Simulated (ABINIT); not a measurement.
## CsI (Pm-3m): G0W0 in ABINIT against the screening cutoff in the self-energy

How does the gap of CsI (Pm-3m) converge in the screening cutoff in the self-energy?

Program: ABINIT 10.8.3. Level of theory: PBE and many-body steps on it, plane waves. Results are calculated unless marked as measured.

## Step 1: Starting point

The structure is cubic, space group Pm-3m (No. 221). Conventional cell: a = 4.567 Å, b = 4.567 Å, c = 4.567 Å, α = 90.00°, β = 90.00°, γ = 90.00°. Nearest to Cs lie 8 I at 3.95 Å. Nearest to I lie 8 Cs at 3.95 Å. Farther neighbours and most contacts between anions are not listed.

The cell and positions come from the Crystallography Open Database and are kept as given unless a step says otherwise. Spin-orbit coupling is left out unless a step names it.

## Step 2: Screening, 4×4×4 mesh, 445 bands, screening to 217.7 eV

This step: ABINIT 10.8.3; RPA screening on PBE, plane waves, norm-conserving pseudopotentials.

The RPA dielectric matrix is built and inverted for each q.

run.abi reads:

```
acell 3*1.0 Angstrom
rprim 
  4.566700000000 0.000000000000 0.000000000000
  0.000000000000 4.566700000000 0.000000000000
  0.000000000000 0.000000000000 4.566700000000
ntypat 2
znucl 55 53
natom 2
typat 1 2
xred 
  0.000000000000 0.000000000000 0.000000000000
  0.500000000000 0.500000000000 0.500000000000
pp_dirpath "pseudos"
pseudos "Cs.upf, I.upf"
ecut 31
ngkpt 4 4 4
nshiftk 1
shiftk 0 0 0
kptopt 1
chksymbreak 0
istwfk *1
occopt 1
irdwfk 1
optdriver 3
nband 445
ecuteps 8
inclvkb 2
awtr 1
symchi 1
indata_prefix "in"
outdata_prefix "out"
tmpdata_prefix "tmp"
```

Started as:

```console
OMP_NUM_THREADS=1 mpirun -n 4 abinit run.abi > log
```

The program printed:

```text
.Version 10.8.3 of ABINIT. v10.8.2 released Aug 2026.

 Symmetries : space group Pm -3 m (#221); Bravais cP (primitive cubic)
[... echo of the input left out ...]
== DATASET  1 ==================================================================
-   mpi_nproc: 4, omp_nthreads: 1 (-1 if OMP is not activated)

--- !DatasetInfo
iteration_state: {dtset: 1, }
dimensions: {natom: 2, nkpt: 10, mband: 445, nsppol: 1, nspinor: 1, nspden: 1, mpw: 5400, }
cutoff_energies: {ecut:  31.0, pawecutdg:  -1.0, }
electrons: {nelect:   1.60000000E+01, charge:   0.00000000E+00, occopt:   1.00000000E+00, tsmear:   1.00000000E-02, }

 SCREENING: Calculation of the susceptibility and dielectric matrices

 Based on a program developped by R.W. Godby, V. Olevano, G. Onida, and L. Reining.
 Incorporated in ABINIT by V. Olevano, G.-M. Rignanese, and M. Torrent.
.Using double precision arithmetic ; gwpc =  8

[... cell and pseudopotentials left out ...]
--------------------------------------------------------------------------------

 ==== K-mesh for the wavefunctions ====
 Number of points in the irreducible wedge :    10
[... list of points left out ...]
 Together with 48 symmetry operations and time-reversal symmetry
 yields    64 points in the full Brillouin Zone.

 ==== Q-mesh for the screening function ====
 Number of points in the irreducible wedge :    10
[... list of points left out ...]
 Together with 48 symmetry operations and time-reversal symmetry
 yields    64 points in the full Brillouin Zone.

 setmesh: FFT mesh size selected  =    36x   36x   36
          total number of points  =        46656

 vcoul_init : cutoff-mode = AUXILIARY_FUNCTION
 q-points for optical limit:   1
     1)      0.000010    0.000020    0.000030

- screening: taking advantage of time-reversal symmetry
- Maximum band index for partially occupied states nbvw = 8
- Remaining bands to be divided among processors   nbcw = 437
- Number of bands treated by each node ~109

 Number of electrons calculated from density =   16.0000; Expected =   16.0000
 average of density, n =  0.024895
 r_s =    2.1245
 omega_plasma =   15.2200 [eV]

 calculating chi0 at frequencies [eV] :
  1    0.000000E+00    0.000000E+00
  2    0.000000E+00    1.521996E+01

--------------------------------------------------------------------------------
  q-point number  1        q = ( 0.000000, 0.000000, 0.000000) [r.l.u.]
--------------------------------------------------------------------------------
[... chi0 elements left out ...]
 For q-point:  0.000010 0.000020 0.000030
  dielectric constant =   3.1233
  dielectric constant without local fields =   3.8029

  Average fulfillment of the sum rule on Im[epsilon] for q-point    1 :    103.32  [%]
[... wings left out ...]
  q-point number  2        q = ( 0.250000, 0.000000, 0.000000) [r.l.u.]
--------------------------------------------------------------------------------
[... chi0 elements left out ...]
  Average fulfillment of the sum rule on Im[epsilon] for q-point    2 :    109.15  [%]

 [... 8 further q-points ...]
```

The job ended after 5.4 min (4 MPI ranks of Intel Xeon Platinum 8488C (Sapphire Rapids), shared host; peak memory 4.4 GiB; 22 min of CPU time).

Numbers from this step:

* ε∞ with local fields, on this mesh, along the program's q direction: 3.123
* the same without local fields: 3.803
* plasma frequency: 15.22 eV
* plane waves in the screening matrix: 739

Local fields lower ε∞ by 18 %.

## Step 3: 0.8 Ha

This step: G0W0 on PBE, plane waves, norm-conserving pseudopotentials.

run.abi: that of step 2 with these lines changed.

```diff
@@ -23,8 +23,17 @@
 irdwfk 1
-optdriver 3
+optdriver 4
 nband 445
-ecuteps 8
-inclvkb 2
-awtr 1
-symchi 1
+gwcalctyp 0
+ecutsigx 31
+symsigma 1
+nkptgw 2
+kptgw 
+  0.5000000000 0.5000000000 0.0000000000
+  0.0000000000 0.0000000000 0.0000000000
+bdgw 
+  6 10
+  6 11
+ecuteps 0.8
+irdscr 1
+ppmodel 1
 indata_prefix "in"
```

The program printed:

```text
.Version 10.8.3 of ABINIT. v10.8.2 released Aug 2026.

 Symmetries : space group Pm -3 m (#221); Bravais cP (primitive cubic)
[... echo of the input left out ...]
== DATASET  1 ==================================================================
-   mpi_nproc: 4, omp_nthreads: 1 (-1 if OMP is not activated)

--- !DatasetInfo
iteration_state: {dtset: 1, }
dimensions: {natom: 2, nkpt: 10, mband: 445, nsppol: 1, nspinor: 1, nspden: 1, mpw: 5400, }
cutoff_energies: {ecut:  31.0, pawecutdg:  -1.0, }
electrons: {nelect:   1.60000000E+01, charge:   0.00000000E+00, occopt:   1.00000000E+00, tsmear:   1.00000000E-02, }

 SIGMA: Calculation of the GW corrections

 Based on a program developped by R.W. Godby, V. Olevano, G. Onida, and L. Reining.
 Incorporated in ABINIT by V. Olevano, G.-M. Rignanese, and M. Torrent.
.Using double precision arithmetic ; gwpc =  8

[... cell and pseudopotentials left out ...]
--------------------------------------------------------------------------------

 ==== K-mesh for the wavefunctions ====
 Number of points in the irreducible wedge :    10
[... list of points left out ...]
 Together with 48 symmetry operations and time-reversal symmetry
 yields    64 points in the full Brillouin Zone.

 ==== Q-mesh for screening function ====
 Number of points in the irreducible wedge :    10
[... list of points left out ...]
 Together with 48 symmetry operations and time-reversal symmetry
 yields    64 points in the full Brillouin Zone.

 vcoul_init : cutoff-mode = AUXILIARY_FUNCTION
 q-points for optical limit:   1
     1)      0.000010    0.000020    0.000030
 setmesh: FFT mesh size selected  =    45x   45x   45
          total number of points  =        91125

 Number of electrons calculated from density =   16.0000; Expected =   16.0000
 average of density, n =  0.024895
 r_s =    2.1245
 omega_plasma =   15.2200 [eV]

 === KS Band Gaps ===
  >>>> For spin  1
   Minimum direct gap =   3.9685 [eV], located at k-point      :   0.0000  0.0000  0.0000
   Fundamental gap    =   3.8826 [eV], Top of valence bands at :   0.5000  0.5000  0.0000
                                       Bottom of conduction at :   0.0000  0.0000  0.0000
 SIGMA fundamental parameters:
 PLASMON POLE MODEL  1
 number of plane-waves for SigmaX                 5257
 number of plane-waves for SigmaC and W             27
 number of plane-waves for wavefunctions          5257
 number of bands                                   445
 number of independent spin polarizations            1
 number of spinorial components                      1
 number of k-points in IBZ                          10
 number of q-points in IBZ                          10
 number of symmetry operations                      48
 number of k-points in BZ                           64
 number of q-points in BZ                           64
 number of frequencies for dSigma/dE                 9
 frequency step for dSigma/dE [eV]                0.25
 number of omega for Sigma on real axis              0
 max omega for Sigma on real axis  [eV]           0.00
 zcut for avoiding poles [eV]                     0.10

 EPSILON^-1 parameters (SCR file):
 dimension of the eps^-1 matrix on file            739
 dimension of the eps^-1 matrix used                27
 number of plane-waves for wavefunctions          5257
 number of bands                                   445
 number of q-points in IBZ                          10
 number of frequencies                               2
 number of real frequencies                          1
 number of imag frequencies                          1

 matrix elements of self-energy operator (all in [eV])

 Perturbative Calculation

--- !SelfEnergy_ee
iteration_state: {dtset: 1, }
kpoint     : [   0.500,    0.500,    0.000, ]
spin       : 1
KS_gap     :    4.255
QP_gap     :    5.754
Delta_QP_KS:    1.499
data: !SigmaeeData |
     Band     E0 <VxcDFT>   SigX SigC(E0)      Z dSigC/dE  Sig(E)    E-E0       E
        6   0.521 -10.693 -14.016   1.952   0.816  -0.226 -11.811  -1.118  -0.597
        7   0.521 -10.693 -14.016   1.952   0.816  -0.226 -11.811  -1.118  -0.597
        8   1.377 -11.175 -14.175   1.871   0.821  -0.218 -12.102  -0.927   0.450
        9   5.632  -6.875  -3.183  -3.015   0.845  -0.183  -6.303   0.572   6.204
       10   6.310  -7.494  -3.617  -2.996   0.845  -0.184  -6.750   0.744   7.054

--- !SelfEnergy_ee
iteration_state: {dtset: 1, }
kpoint     : [   0.000,    0.000,    0.000, ]
spin       : 1
KS_gap     :    3.968
QP_gap     :    5.415
Delta_QP_KS:    1.446
data: !SigmaeeData |
     Band     E0 <VxcDFT>   SigX SigC(E0)      Z dSigC/dE  Sig(E)    E-E0       E
        6   1.291 -11.162 -14.184   1.865   0.821  -0.217 -12.113  -0.951   0.340
        7   1.291 -11.162 -14.184   1.865   0.821  -0.217 -12.113  -0.951   0.340
        8   1.291 -11.162 -14.184   1.865   0.821  -0.217 -12.113  -0.951   0.340
        9   5.259  -6.867  -3.168  -3.114   0.847  -0.180  -6.372   0.496   5.755
       10   5.570  -6.929  -3.251  -2.954   0.845  -0.184  -6.317   0.612   6.182
       11   5.570  -6.929  -3.251  -2.954   0.845  -0.184  -6.317   0.612   6.182

== END DATASET(S) ==============================================================
================================================================================

 -outvars: echo values of variables after computation  --------
           etotal      0.0000000000E+00
            nband         445
             nkpt          10
          spgroup         221
 [... the other variables as echoed above ...]

 Calculation completed.
```

Elapsed: 6.6 s, on 4 MPI ranks; peak memory 1.8 GiB.

Numbers from this step:

* G0W0 gap on the points computed: 5.305 eV
* starting gap on the mesh: 3.883 eV
* k of the valence top: 0.5, 0.5, 0
* k of the conduction bottom: 0, 0, 0
* Z at the valence top: 0.821
* Z at the conduction bottom: 0.847
* least direct G0W0 gap on the computed points: 5.415 eV

## Step 4: 1.6 Ha

run.abi: that of step 3 with these lines changed.

```diff
@@ -35,3 +35,3 @@
   6 11
-ecuteps 0.8
+ecuteps 1.6
 irdscr 1
```

The program printed:

```text
.Version 10.8.3 of ABINIT. v10.8.2 released Aug 2026.

 Symmetries : space group Pm -3 m (#221); Bravais cP (primitive cubic)
[... echo of the input left out ...]
== DATASET  1 ==================================================================
-   mpi_nproc: 4, omp_nthreads: 1 (-1 if OMP is not activated)

--- !DatasetInfo
iteration_state: {dtset: 1, }
dimensions: {natom: 2, nkpt: 10, mband: 445, nsppol: 1, nspinor: 1, nspden: 1, mpw: 5400, }
cutoff_energies: {ecut:  31.0, pawecutdg:  -1.0, }
electrons: {nelect:   1.60000000E+01, charge:   0.00000000E+00, occopt:   1.00000000E+00, tsmear:   1.00000000E-02, }

 SIGMA: Calculation of the GW corrections

 Based on a program developped by R.W. Godby, V. Olevano, G. Onida, and L. Reining.
 Incorporated in ABINIT by V. Olevano, G.-M. Rignanese, and M. Torrent.
.Using double precision arithmetic ; gwpc =  8

[... cell and pseudopotentials left out ...]
--------------------------------------------------------------------------------

 ==== K-mesh for the wavefunctions ====
 Number of points in the irreducible wedge :    10
[... list of points left out ...]
 Together with 48 symmetry operations and time-reversal symmetry
 yields    64 points in the full Brillouin Zone.

 ==== Q-mesh for screening function ====
 Number of points in the irreducible wedge :    10
[... list of points left out ...]
 Together with 48 symmetry operations and time-reversal symmetry
 yields    64 points in the full Brillouin Zone.

 vcoul_init : cutoff-mode = AUXILIARY_FUNCTION
 q-points for optical limit:   1
     1)      0.000010    0.000020    0.000030
 setmesh: FFT mesh size selected  =    45x   45x   45
          total number of points  =        91125

 Number of electrons calculated from density =   16.0000; Expected =   16.0000
[...]
number of omega for Sigma on real axis              0
 max omega for Sigma on real axis  [eV]           0.00
 zcut for avoiding poles [eV]                     0.10

 EPSILON^-1 parameters (SCR file):
 dimension of the eps^-1 matrix on file            739
 dimension of the eps^-1 matrix used                81
 number of plane-waves for wavefunctions          5257
 number of bands                                   445
 number of q-points in IBZ                          10
 number of frequencies                               2
 number of real frequencies                          1
 number of imag frequencies                          1

 matrix elements of self-energy operator (all in [eV])

 Perturbative Calculation

--- !SelfEnergy_ee
iteration_state: {dtset: 1, }
kpoint     : [   0.500,    0.500,    0.000, ]
spin       : 1
KS_gap     :    4.255
QP_gap     :    5.866
Delta_QP_KS:    1.611
data: !SigmaeeData |
     Band     E0 <VxcDFT>   SigX SigC(E0)      Z dSigC/dE  Sig(E)    E-E0       E
        6   0.521 -10.693 -14.016   1.738   0.803  -0.246 -11.965  -1.272  -0.751
        7   0.521 -10.693 -14.016   1.738   0.803  -0.246 -11.965  -1.272  -0.751
        8   1.377 -11.175 -14.175   1.592   0.807  -0.239 -12.311  -1.136   0.240
[...]
--- !SelfEnergy_ee
iteration_state: {dtset: 1, }
kpoint     : [   0.000,    0.000,    0.000, ]
spin       : 1
KS_gap     :    3.968
QP_gap     :    5.544
Delta_QP_KS:    1.576
data: !SigmaeeData |
     Band     E0 <VxcDFT>   SigX SigC(E0)      Z dSigC/dE  Sig(E)    E-E0       E
[...]
10   5.570  -6.929  -3.251  -3.075   0.841  -0.189  -6.422   0.507   6.077
       11   5.570  -6.929  -3.251  -3.075   0.841  -0.189  -6.422   0.507   6.077

== END DATASET(S) ==============================================================
================================================================================

 -outvars: echo values of variables after computation  --------
           etotal      0.0000000000E+00
            nband         445
             nkpt          10
          spgroup         221
 [... the other variables as echoed above ...]

 Calculation completed.
```

The job ended after 12 s (4 MPI ranks; peak memory 2.1 GiB; 48 s of CPU time).

This step gave:

```
G0W0 gap on the points computed              : 5.445 eV
starting gap on the mesh                     : 3.883 eV
k of the valence top                         : 0.5, 0.5, 0
k of the conduction bottom                   : 0, 0, 0
Z at the valence top                         : 0.807
Z at the conduction bottom                   : 0.845
least direct G0W0 gap on the computed points : 5.544 eV
```

## Step 5: 2.8 Ha

The self-energy is evaluated for the states that the input lists, and the levels follow from it, in one-shot runs by the linearised quasiparticle equation.

run.abi: that of step 4 with these lines changed.

```diff
@@ -35,3 +35,3 @@
   6 11
-ecuteps 1.6
+ecuteps 2.8
 irdscr 1
```

The program printed:

```text
.Version 10.8.3 of ABINIT. v10.8.2 released Aug 2026.

 Symmetries : space group Pm -3 m (#221); Bravais cP (primitive cubic)
[... echo of the input left out ...]
== DATASET  1 ==================================================================
-   mpi_nproc: 4, omp_nthreads: 1 (-1 if OMP is not activated)

--- !DatasetInfo
iteration_state: {dtset: 1, }
dimensions: {natom: 2, nkpt: 10, mband: 445, nsppol: 1, nspinor: 1, nspden: 1, mpw: 5400, }
cutoff_energies: {ecut:  31.0, pawecutdg:  -1.0, }
[...]
Band     E0 <VxcDFT>   SigX SigC(E0)      Z dSigC/dE  Sig(E)    E-E0       E
[...]
10   5.570  -6.929  -3.251  -3.106   0.840  -0.190  -6.448   0.480   6.051
       11   5.570  -6.929  -3.251  -3.106   0.840  -0.190  -6.448   0.480   6.051

== END DATASET(S) ==============================================================
================================================================================

 -outvars: echo values of variables after computation  --------
           etotal      0.0000000000E+00
            nband         445
             nkpt          10
          spgroup         221
 [... the other variables as echoed above ...]

 Calculation completed.
```

Wall time 22 s (4 MPI ranks); peak memory 2.1 GiB.

This step gave:

| Property | Result |
| --- | --- |
| G0W0 gap on the points computed | 5.571 eV |
| starting gap on the mesh | 3.883 eV |
| k of the valence top | 0.5, 0.5, 0 |
| k of the conduction bottom | 0, 0, 0 |
| least direct G0W0 gap on the computed points | 5.667 eV |

The gap on the mesh goes from 3.88 eV to 5.57 eV, a correction of +1.69 eV.

(Continued in part 2 of 2.)

[Paths, hosts, dates, memory and timing lines, banners, echoed tables and standing remarks are left out of the program output.]

[Logs are printed without paths, hosts, clocks, repeated set-up lines and the standing remarks that a program may print on its own settings, such as how far it seeks lower states.]

[Runs of the session that timed out or met a known fault of the program may be left out.]

[Hosts, paths, dates, database ids (printed as entryN), source tags and the programs' standing remarks are cut or masked in the printed files.]

[G0W0 gaps are taken among the corrected bands and points alone; a level outside them can change the order at an edge.]

[Where the unnamed code stands beside ABINIT at settings called matched, ABINIT's density can come from a denser mesh and the files from another edition; pairs whose starting gaps differed by over 0.03 eV were left out, so agreement reads better than it is.]
